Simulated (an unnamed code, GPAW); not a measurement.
**Polarisability and absorbance of two-dimensional Sn2SO (model structure)**

A sheet has no bulk dielectric constant, so the results for Sn2SO (model structure) are given per area. The cell was made here by substitution or stacking, whether or not such a phase is known. The cell is first relaxed with the unnamed code.

Program: GPAW 26.7.0. Level of theory: DFT, PBE, plane-wave PAW (GPAW data sets), scalar-relativistic, RPA, optical limit. Results are calculated unless marked as measured.

### Step 1. Set-up

The cell holds 4 atoms: 2 Sn, 1 S and 1 O. Its edges and angles: a = 4.022 Å, b = 3.700 Å, c = 29.230 Å, α = 90.0°, β = 90.0°, γ = 90.0°. The S of the upper face replaced by O in a single layer of SnS. Vacuum lies along c. The height across the vacuum is the one that the program set for its solve, not the one typed.

### Step 2. Relaxation

The structure was built or cut out here, so it is relaxed before any spectrum is computed.

This step: DFT, PBE, plane-wave PAW, default files, scalar-relativistic, relaxation (unnamed code).

Contents of input.yaml:

```yaml
crystal:
  lattice:
    - [4.02227172, 0.0, 0.0]
    - [0.0, 3.70023012, 0.0]
    - [0.0, 0.0, 18.92544]
  atoms:
    - { symbol: Sn, position: [0.0, 0.0, 0.57172949] }
    - { symbol: Sn, position: [0.5, 0.5, 0.42827051] }
    - { symbol: S, position: [0.0991, 0.0, 0.44463758] }
    - { symbol: O, position: [0.5991, 0.5, 0.55536242] }
  periodic: [true, true, false]
kpoints:
  mp_grid: { grid: [6, 6, 1] }
scf:
  occupations: { method: fermi_dirac, width: 0.05 }
hamiltonian:
  xc: pbe
output:
  forces: true
  stress: true
relax:
  f_tol: 0.02
  max_steps: 50
  cell: {}
```

Started as:

```
$ dft run input.yaml --threads 1 --pin off --max-ram 4096MiB --backend cpu --events-out ev --progress --plain --runs-dir out
```

Numbers of over 12 decimals in the logs are rounded to 6 here.

The log of the run:

```text
Warning: crystal.periodic: the lattice vector that does not repeat stood 0.000° off the slab's normal, 18.925 Å along it as the deck builds it. The run solves the slab on a vector along the normal, 29.230 Å long, with every atom where it was (on the deck's vector they left 16.21 Å outside them, and the widest stretch free of ions among them is 2.10 Å). A fractional position that the run reports is one of the run's ce [...]
crystal.periodic: the lattice vector that does not repeat stood 0.000° off the slab's normal, 18.925 Å along it as the deck builds it. The run solves the slab on a vector along the normal, 29.230 Å long, with every atom where it was (on the deck's vector they left 16.21 Å outside them, and the widest stretch free of ions among them is 2.10 Å). A fractional position that the run reports is one of the run's cell, which [...]
Engine: dft, aarch64-unknown-linux-gnu
Pseudopotentials: kind: paw
Pseudopotential: Sn, paw, valence charge 14, recommended cutoff 420 eV (normal), Sn.paw
Pseudopotential: S, paw, valence charge 6, recommended cutoff 420 eV (normal), S.paw
Pseudopotential: O, paw, valence charge 6, recommended cutoff 420 eV (normal), O.paw
Functional definition: PBE
  parameter kappa = 0.804
  parameter beta = 0.066725
  exchange = pbe_x(kappa = kappa, mu = beta*pi^2/3)
  correlation = pbe_c(beta = beta)
Crystal: 4 atoms, lattice volume = 435.040 Å³
Basis set: ecut = 420 eV, 8465 PW (Γ), exchange–correlation on 54×50×400 points (8 copies of the dense FFT grid, shifted against one another)
Bands: 24, of which v1, the nominal top of the filled ones, is band 20 counted from 1 (19 counted from 0)
Symmetry: 2 space group operations
Space group: Pm (ITA 6), of the structure as read, at distance tolerance 7.6e-5 Å
k-points: 16 of 36 (time reversal used)
Non-local potential: Sn, projectors of the file, l = 0: 2, l = 1: 2, l = 2: 2, l = 3: 2
Non-local potential: S, projectors of the file, l = 0: 2, l = 1: 2, l = 2: 2
Non-local potential: O, projectors of the file, l = 0: 2, l = 1: 2, l = 2: 1
PAW form: soft (Blöchl's): semilocal exchange-correlation on the pseudo side does not see the compensation charge
PAW one-centre angular grid: Sn, 590 points (default); XC on 64 Gauss nodes
PAW one-centre angular grid: S, 110 points (default); XC on 64 Gauss nodes
PAW one-centre angular grid: O, 110 points (default); XC on 64 Gauss nodes
Initial density: superposition of atomic densities (neutral atoms: chi_scale 0, normalization atom), corrected by the library's trained network
Initial wavefunctions: pseudopotential atomic-orbital guess
Functional: x = pbe(κ = 0.804, μ = 0.219515), c = pbe(β = 0.066725)
SCF iter   1: F=—  HF=-13517.365515 eV  |F-HF|=—  |Δ(HF+E_count)|=         —  Δρ=1.51e-3  dr2=1.97e-2  ethr=1.77e-3  ⟨swp⟩=12.9  Hψ=2857  notcnv=0
preconditioner: auto → Resta (q_TF=auto, 1.833 Å⁻¹)  ε∞=1.5  [insulator: Δε(μ)=1.557 eV  Ē_g=16.541 eV  σ=0.050 eV  W_gap=1.00  n_scr=48 (ndim 8)  ℏωp=11.3 eV  f_vac=0.764  D(μ)=0.00/eV (n_scr^D=0)  ε∞_Penn≈1.5  vacuum switching on, ρ_ref=2.0e-2 e/Å³]
SCF iter   2: F=—  HF=-13517.366145 eV  |F-HF|=—  |Δ(HF+E_count)|=   6.30e-4  Δρ=1.90e-3  dr2=3.69e-2  ethr=4.92e-5  ⟨swp⟩=3.2  Hψ=1034  notcnv=0
SCF iter   3: F=—  HF=-13517.362545 eV  |F-HF|=—  |Δ(HF+E_count)|=   3.60e-3  Δρ=9.01e-4  dr2=8.08e-3  ethr=4.92e-5  ⟨swp⟩=3.2  Hψ=720  notcnv=0
SCF iter   4: F=—  HF=-13517.361760 eV  |F-HF|=—  |Δ(HF+E_count)|=   7.85e-4  Δρ=2.59e-4  dr2=2.87e-4  ethr=2.02e-5  ⟨swp⟩=2.4  Hψ=507  notcnv=0
SCF iter   5: F=—  HF=-13517.361912 eV  |F-HF|=—  |Δ(HF+E_count)|=   1.52e-4  Δρ=8.94e-5  dr2=5.04e-5  ethr=7.17e-7  ⟨swp⟩=3.1  Hψ=804  notcnv=0
SCF iter   6: F=—  HF=-13517.361849 eV  |F-HF|=—  |Δ(HF+E_count)|=   6.30e-5  Δρ=4.60e-5  dr2=1.21e-5  ethr=1.26e-7  ⟨swp⟩=3.6  Hψ=786  notcnv=0
SCF iter   7: F=—  HF=-13517.361852 eV  |F-HF|=—  |Δ(HF+E_count)|=   2.48e-6  Δρ=1.68e-5  dr2=1.28e-6  ethr=3.02e-8  ⟨swp⟩=2.9  Hψ=781  notcnv=0
SCF iter   8: F=—  HF=-13517.361853 eV  |F-HF|=—  |Δ(HF+E_count)|=   1.53e-6  Δρ=5.25e-6  dr2=1.00e-7  ethr=2.50e-10  ⟨swp⟩=5.6  Hψ=2241  notcnv=0
SCF iter   9: F=-13517.361854 eV  HF=-13517.361854 eV  |F-HF|=9.75e-9  |Δ(HF+E_count)|=   1.43e-7  Δρ=1.31e-6  dr2=8.93e-9  ethr=2.50e-10  ⟨swp⟩=5.1  Hψ=1356  notcnv=0
SCF 1 converged in 9 iterations: F = -13517.361854 eV  dr2 = 8.93e-9
  greatest PAW one-centre occupation: 0.993 electrons in one spin orbital (limit 2), on the Sn atom at site 0 (counted from 0), in its partial waves of l = 2
relax step   1: F+E_penalty+E_count = -13517.36185355 eV  Δ(F+E_penalty+E_count) = +0.000e0 eV  max|allowed force component| = 1.705e0 eV/Å  Δτ_max = 0.0000 Å  P = +2.310 N/m  Ω = 435.040 Å³  fix = [c, alpha, beta]  reactions: c +0.000 N/m; beta +0.000 N/m/rad  (9 SCF iters, dr2 threshold 1.00e-7 eV, accepted)
Crystal: 4 atoms, lattice volume = 437.774 Å³
Basis set: ecut = 420 eV, 8517 PW (Γ), exchange–correlation on 54×50×400 points (8 copies of the dense FFT grid, shifted against one another)
Initial density: handed on by an earlier stage of this run
Initial wavefunctions: those handed on with the density
iter 1 solved again at ethr=1.65e-3 eV; its pass at ethr=3.10e-3 eV (dr2=6.58e-1 eV) is discarded
SCF iter   1: F=—  HF=-13518.089838 eV  |F-HF|=—  |Δ(HF+E_count)|=         —  Δρ=6.90e-3  dr2=6.58e-1  ethr=1.65e-3  ⟨swp⟩=1.5  Hψ=3297  notcnv=0
preconditioner: auto → Resta (q_TF=auto, 1.831 Å⁻¹)  ε∞=1.5  [insulator: Δε(μ)=1.583 eV  Ē_g=16.550 eV  σ=0.050 eV  W_gap=1.00  n_scr=48 (ndim 8)  ℏωp=11.2 eV  f_vac=0.761  D(μ)=0.00/eV (n_scr^D=0)  ε∞_Penn≈1.5  vacuum switching on, ρ_ref=2.0e-2 e/Å³]
SCF iter   2: F=—  HF=-13518.123429 eV  |F-HF|=—  |Δ(HF+E_count)|=   3.36e-2  Δρ=5.73e-3  dr2=1.31e0  ethr=1.65e-3  ⟨swp⟩=5.8  Hψ=1276  notcnv=0  defer=1
SCF iter   3: F=—  HF=-13517.970548 eV  |F-HF|=—  |Δ(HF+E_count)|=   1.53e-1  Δρ=2.71e-3  dr2=2.67e-2  ethr=1.65e-3  ⟨swp⟩=4.2  Hψ=825  notcnv=0  defer=1
SCF iter   4: F=—  HF=-13517.966003 eV  |F-HF|=—  |Δ(HF+E_count)|=   4.54e-3  Δρ=1.86e-3  dr2=1.28e-2  ethr=6.69e-5  ⟨swp⟩=3.5  Hψ=783  notcnv=0
SCF iter   5: F=—  HF=-13517.964770 eV  |F-HF|=—  |Δ(HF+E_count)|=   1.23e-3  Δρ=4.64e-4  dr2=1.27e-3  ethr=3.20e-5  ⟨swp⟩=2.6  Hψ=632  notcnv=0
SCF iter   6: F=—  HF=-13517.964649 eV  |F-HF|=—  |Δ(HF+E_count)|=   1.22e-4  Δρ=1.57e-4  dr2=7.07e-5  ethr=3.17e-6  ⟨swp⟩=2.9  Hψ=638  notcnv=0
SCF iter   7: F=—  HF=-13517.964608 eV  |F-HF|=—  |Δ(HF+E_count)|=   4.04e-5  Δρ=3.80e-5  dr2=5.19e-6  ethr=1.77e-7  ⟨swp⟩=3.2  Hψ=843  notcnv=0
[...]
relax step  11: F+E_penalty+E_count = -13518.31855648 eV  Δ(F+E_penalty+E_count) = -2.833e-4 eV  max|allowed force component| = 9.731e-3 eV/Å  Δτ_max = 0.0023 Å  P = -0.002 N/m  Ω = 480.453 Å³  energy of the carried Pulay correction = -9.219e-3 eV  fix = [c, alpha, beta]  reactions: c -0.000 N/m; beta +0.000 N/m/rad  (6 SCF iters, dr2 threshold 1.38e-8 eV, accepted)
relax step  12: F+E_penalty+E_count = -13518.34562433 eV  Δ(F+E_penalty+E_count) = -2.707e-2 eV  max|allowed force component| = 8.079e-3 eV/Å  Δτ_max = 0.0000 Å  P = +0.262 N/m  Ω = 480.453 Å³  fix = [c, alpha, beta]  reactions: c -0.000 N/m; beta -0.000 N/m/rad  stress off target by 4.31e-1 N/m on what of the cell is left free  SCF on the basis re-selected at this cell (its energy is not comparable with the rows above)  (10 SCF iters)
relax step  13: F+E_penalty+E_count = -13518.35032136 eV  Δ(F+E_penalty+E_count) = -4.697e-3 eV  max|allowed force component| = 1.961e-2 eV/Å  Δτ_max = 0.0257 Å  P = +0.138 N/m  Ω = 487.877 Å³  energy of the carried Pulay correction = -1.755e-3 eV  fix = [c, alpha, beta]  reactions: c +0.000 N/m; beta -0.000 N/m/rad  (7 SCF iters, dr2 threshold 2.87e-7 eV, accepted)
relax step  14: F+E_penalty+E_count = -13518.35159976 eV  Δ(F+E_penalty+E_count) = -1.278e-3 eV  max|allowed force component| = 5.867e-2 eV/Å  Δτ_max = 0.0424 Å  P = +0.046 N/m  Ω = 498.926 Å³  energy of the carried Pulay correction = -4.742e-3 eV  fix = [c, alpha, beta]  reactions: c +0.000 N/m; beta -0.000 N/m/rad  (8 SCF iters, dr2 threshold 1.06e-7 eV, accepted)
relax step  15: F+E_penalty+E_count = -13518.34257727 eV  Δ(F+E_penalty+E_count) = +9.022e-3 eV  max|allowed force component| = 2.006e-1 eV/Å  Δτ_max = 0.0381 Å  P = -0.016 N/m  Ω = 503.853 Å³  energy of the carried Pulay correction = -6.212e-3 eV  fix = [c, alpha, beta]  (8 SCF iters, dr2 threshold 2.15e-7 eV, rejected (line search))
relax step  16: F+E_penalty+E_count = -13518.35169034 eV  Δ(F+E_penalty+E_count) = -9.058e-5 eV  max|allowed force component| = 1.467e-2 eV/Å  Δτ_max = 0.0067 Å  P = +0.011 N/m  Ω = 500.079 Å³  energy of the carried Pulay correction = -5.074e-3 eV  fix = [c, alpha, beta]  reactions: c -0.000 N/m; beta -0.000 N/m/rad  (11 SCF iters, accepted)
relax step  17: F+E_penalty+E_count = -13518.35896192 eV  Δ(F+E_penalty+E_count) = -7.272e-3 eV  max|allowed force component| = 1.492e-2 eV/Å  Δτ_max = 0.0000 Å  P = +0.043 N/m  Ω = 500.079 Å³  fix = [c, alpha, beta]  reactions: c +0.000 N/m; beta -0.000 N/m/rad  stress off target by 9.38e-2 N/m on what of the cell is left free  SCF on the basis re-selected at this cell (its energy is not comparable with the rows above)  (8 SCF iters)
relax step  18: F+E_penalty+E_count = -13518.35900137 eV  Δ(F+E_penalty+E_count) = -3.945e-5 eV  max|allowed force component| = 7.991e-3 eV/Å  Δτ_max = 0.0083 Å  P = +0.029 N/m  Ω = 502.613 Å³  energy of the carried Pulay correction = -5.612e-4 eV  fix = [c, alpha, beta]  reactions: c +0.000 N/m; beta -0.000 N/m/rad  (8 SCF iters, dr2 threshold 1.36e-8 eV, accepted)
relax step  19: F+E_penalty+E_count = -13518.35850894 eV  Δ(F+E_penalty+E_count) = +4.924e-4 eV  max|allowed force component| = 8.191e-3 eV/Å  Δτ_max = 0.0113 Å  P = -0.003 N/m  Ω = 506.389 Å³  energy of the carried Pulay correction = -1.436e-3 eV  fix = [c, alpha, beta]  reactions: c -0.000 N/m; beta -0.000 N/m/rad  (8 SCF iters, dr2 threshold 7.39e-9 eV, accepted)
iter 1 solved again at ethr=6.05e-7 eV; its pass at ethr=3.10e-3 eV (dr2=2.42e-4 eV) is discarded
SCF iter   1: F=—  HF=-13518.359764 eV  |F-HF|=—  |Δ(HF+E_count)|=         —  Δρ=4.03e-5  dr2=9.43e-7  ethr=6.05e-7  ⟨swp⟩=5.4  Hψ=3933  notcnv=0
preconditioner: auto → Resta (q_TF=auto, 1.787 Å⁻¹)  ε∞=1.4  [insulator: Δε(μ)=1.813 eV  Ē_g=16.523 eV  σ=0.050 eV  W_gap=1.00  n_scr=48 (ndim 8)  ℏωp=10.4 eV  f_vac=0.767  D(μ)=0.00/eV (n_scr^D=0)  ε∞_Penn≈1.4  vacuum switching on, ρ_ref=2.0e-2 e/Å³]
SCF iter   2: F=—  HF=-13518.359997 eV  |F-HF|=—  |Δ(HF+E_count)|=   2.32e-4  Δρ=2.03e-5  dr2=5.91e-7  ethr=2.36e-9  ⟨swp⟩=3.4  Hψ=968  notcnv=0
SCF iter   3: F=—  HF=-13518.360089 eV  |F-HF|=—  |Δ(HF+E_count)|=   9.23e-5  Δρ=1.36e-5  dr2=6.75e-7  ethr=1.48e-9  ⟨swp⟩=2.2  Hψ=556  notcnv=0
SCF iter   4: F=—  HF=-13518.360130 eV  |F-HF|=—  |Δ(HF+E_count)|=   4.10e-5  Δρ=1.85e-6  dr2=3.30e-8  ethr=1.48e-9  ⟨swp⟩=2.6  Hψ=575  notcnv=0
SCF iter   5: F=—  HF=-13518.360132 eV  |F-HF|=—  |Δ(HF+E_count)|=   2.17e-6  Δρ=9.80e-7  dr2=1.61e-9  ethr=8.26e-11  ⟨swp⟩=2.9  Hψ=587  notcnv=0
SCF iter   6: F=—  HF=-13518.360133 eV  |F-HF|=—  |Δ(HF+E_count)|=   7.30e-7  Δρ=3.63e-7  dr2=2.32e-10  ethr=4.04e-12  ⟨swp⟩=3.4  Hψ=821  notcnv=0
SCF iter   7: F=-13518.360133 eV  HF=-13518.360133 eV  |F-HF|=5.50e-9  |Δ(HF+E_count)|=   1.53e-7  Δρ=6.03e-8  dr2=1.32e-11  ethr=1.00e-12  ⟨swp⟩=7.3  Hψ=2752  notcnv=0
SCF 20 converged in 7 iterations: F = -13518.360133 eV  dr2 = 1.32e-11
relax step  20: F+E_penalty+E_count = -13518.36013294 eV  Δ(F+E_penalty+E_count) = -1.624e-3 eV  max|allowed force component| = 8.239e-3 eV/Å  Δτ_max = 0.0000 Å  P = +0.002 N/m  Ω = 506.389 Å³  fix = [c, alpha, beta]  reactions: c +0.000 N/m; beta -0.000 N/m/rad  stress off target by 2.41e-2 N/m on what of the cell is left free  SCF on the basis re-selected at this cell (its energy is not comparable with the rows above)  (7 SCF iters)
basis re-selected at this cell: Δ(F+E_penalty+E_count) = -1.624e-3 eV, ΔP = +0.005 N/m vs the last step (what re-selecting the basis moved, of the pressure what is left beyond the Pulay correction that the steps carried, after the strain that the cell walked since its last selection, with what the two solves' SCF thresholds leave and, on support functions, any second-order correction that the steps lacked; it is no m [...]
SCF converged after 7 iterations
Free energy (F): -13518.360133 eV
Harris-Foulkes:  -13518.360133 eV  (|F-HF|=5.50e-9)
Internal energy: -13518.360133 eV  (E = F + TS)
E sigma→0 (E₀):  -13518.360133 eV
Fermi energy:    -4.231768 eV
--- Per-component energies (eV) ---
  E_band       = -720.545035
  E_kinetic    = 651.002249
  E_local      = -51182.457853  (includes V_loc(G=0)·N_el)
  E_nonlocal   = 11.655759
  E_hartree    = 25458.296047
  E_xc         = -935.385891
  E_vxc        = -372.094037  (∫ρ·V_xc dr)
  E_paw        = -9027.369634  (= ΣΔE_a)
  E_vpaw       = -745.245728  (= ΣTr[D̂ρ^β])
  E_aug_tail   = 0.002386  (compensation charges beyond the density's cutoff)
  E_ewald      = 21505.896804
  E_smearing   = -0.000000  (= −TS)
  E_closure    = -0.000000  (closes the sum)
  Σ components = -13518.360133   (vs F -13518.360133, Δ=0.00e0)
--- Forces (eV/Å), atoms counted from 1 ---
  atom   1  Sn    -0.00752823     0.00000000    -0.00382426
  atom   2  Sn     0.00223641     0.00000000    -0.00598856
  atom   3  S     -0.00000558     0.00000000     0.00157338
  atom   4  O      0.00529914     0.00000000     0.00823928
  max |Σ_I F_I| component: 1.75e-6 eV/Å
--- 2D stress c σ (N/m, compression-positive) ---
        0.024127       0.000000       0.000000
        0.000000      -0.019868       0.000000
        0.000000       0.000000       0.000000
  P = ½ c Tr σ = 0.0021 N/m
--- Relaxed structure (17 steps of the walk, 16 accepted, 3 SCFs on fresh bases) ---
  F+E_penalty+E_count = -13518.36013294 eV   max|allowed force component| = 8.239e-3 eV/Å   (the final SCF, on the basis selected at the relaxed cell)
  cell:  # Å, volume = 506.3892 Å³
    - [4.758831, 0.0, 0]
    - [0.0, 3.640446, 0.0]
    - [0, 0.0, 29.230049]
  atoms:
    - { symbol: Sn, position: [-0.118678, 0.0, 0.372820] }
    - { symbol: Sn, position: [0.516499, 0.500000, 0.279132] }
    - { symbol: S, position: [0.135969, 0.0, 0.294036] }
    - { symbol: O, position: [0.664410, 0.500000, 0.348944] }
```

Run time: 5.2 min. Hardware: 1 thread of Arm Neoverse V1, shared host; peak memory 0.58 GiB.

With the open boundary the program solves in a cell lengthened to 29.2 Å along the normal; volumes below are of that cell.

Step by step:

| step | energy less that of the first step (eV) | largest force component (eV/Å) | volume (Å³) |
| --- | --- | --- | --- |
| 1 | 0.0000 | 1.7051 | 435.04 |
| 2 | -0.6028 | 1.0240 | 437.77 |
| 3 | -0.8311 | 0.3417 | 442.15 |
| 4 | -0.9240 | 0.2816 | 458.89 |
| 5 | -0.9332 | 0.2015 | 464.25 |
| 6 | -0.9453 | 0.0751 | 470.78 |
| 7 | -0.9488 | 0.0792 | 475.28 |
| 8 | -0.9540 | 0.0363 | 481.86 |
| 9 | -0.9558 | 0.0301 | 482.67 |
| 10 | -0.9564 | 0.0152 | 481.42 |
| 11 | -0.9567 | 0.0097 | 480.45 |
| 12* | -0.9838 | 0.0081 | 480.45 |
| 13 | -0.9885 | 0.0196 | 487.88 |
| 14 | -0.9897 | 0.0587 | 498.93 |
| 15 | -0.9807 | 0.2006 | 503.85 |
| 16 | -0.9898 | 0.0147 | 500.08 |
| 17* | -0.9971 | 0.0149 | 500.08 |
| 18 | -0.9971 | 0.0080 | 502.61 |
| 19 | -0.9967 | 0.0082 | 506.39 |
| 20* | -0.9983 | 0.0082 | 506.39 |

Relaxation steps marked * repeat the geometry before them on a plane-wave basis chosen anew for their cell, so energy and pressure can jump there. Relaxation step 15 was tried and not accepted.

The run keeps the 2 symmetry operations that it works with, so distortions that break them were not tested.

| cell as run | before | after | change |
| --- | --- | --- | --- |
| a (Å) | 4.022 | 4.759 | +18.3 % |
| b (Å) | 3.700 | 3.640 | -1.6 % |

The atoms that moved most (Å, along periodic axes as changes of fractional coordinates times the final cell, across vacuum about the mean position):

| atom | dx | dy | dz | length |
| --- | --- | --- | --- | --- |
| Sn1 | -0.565 | 0.000 | 0.077 | 0.570 |
| O4 | 0.311 | 0.000 | -0.311 | 0.440 |
| S3 | 0.175 | 0.000 | 0.180 | 0.251 |
| Sn2 | 0.079 | 0.000 | 0.054 | 0.095 |

Final coordinates:

```
Sn S O
1.0
     4.75883    0.00000    0.00000
     0.00000    3.64045    0.00000
     0.00000    0.00000   29.23005
Sn S O
2 1 1
Direct
  0.88132 0.00000 0.37282
  0.51650 0.50000 0.27913
  0.13597 0.00000 0.29404
  0.66441 0.50000 0.34894
```

The relaxation ends with a largest force component of 0.0082 eV/Å.

(Part 1 of 2 ends here.)

[Machine, clock and banner lines and Python warnings are left out of the logs.]

[Logs are printed without paths, hosts, clocks, repeated set-up lines and the standing remarks that a program may print on its own settings, such as how far it seeks lower states.]

[Hosts, paths, dates, database ids (printed as entryN), source tags and the programs' standing remarks are cut or masked in the printed files.]
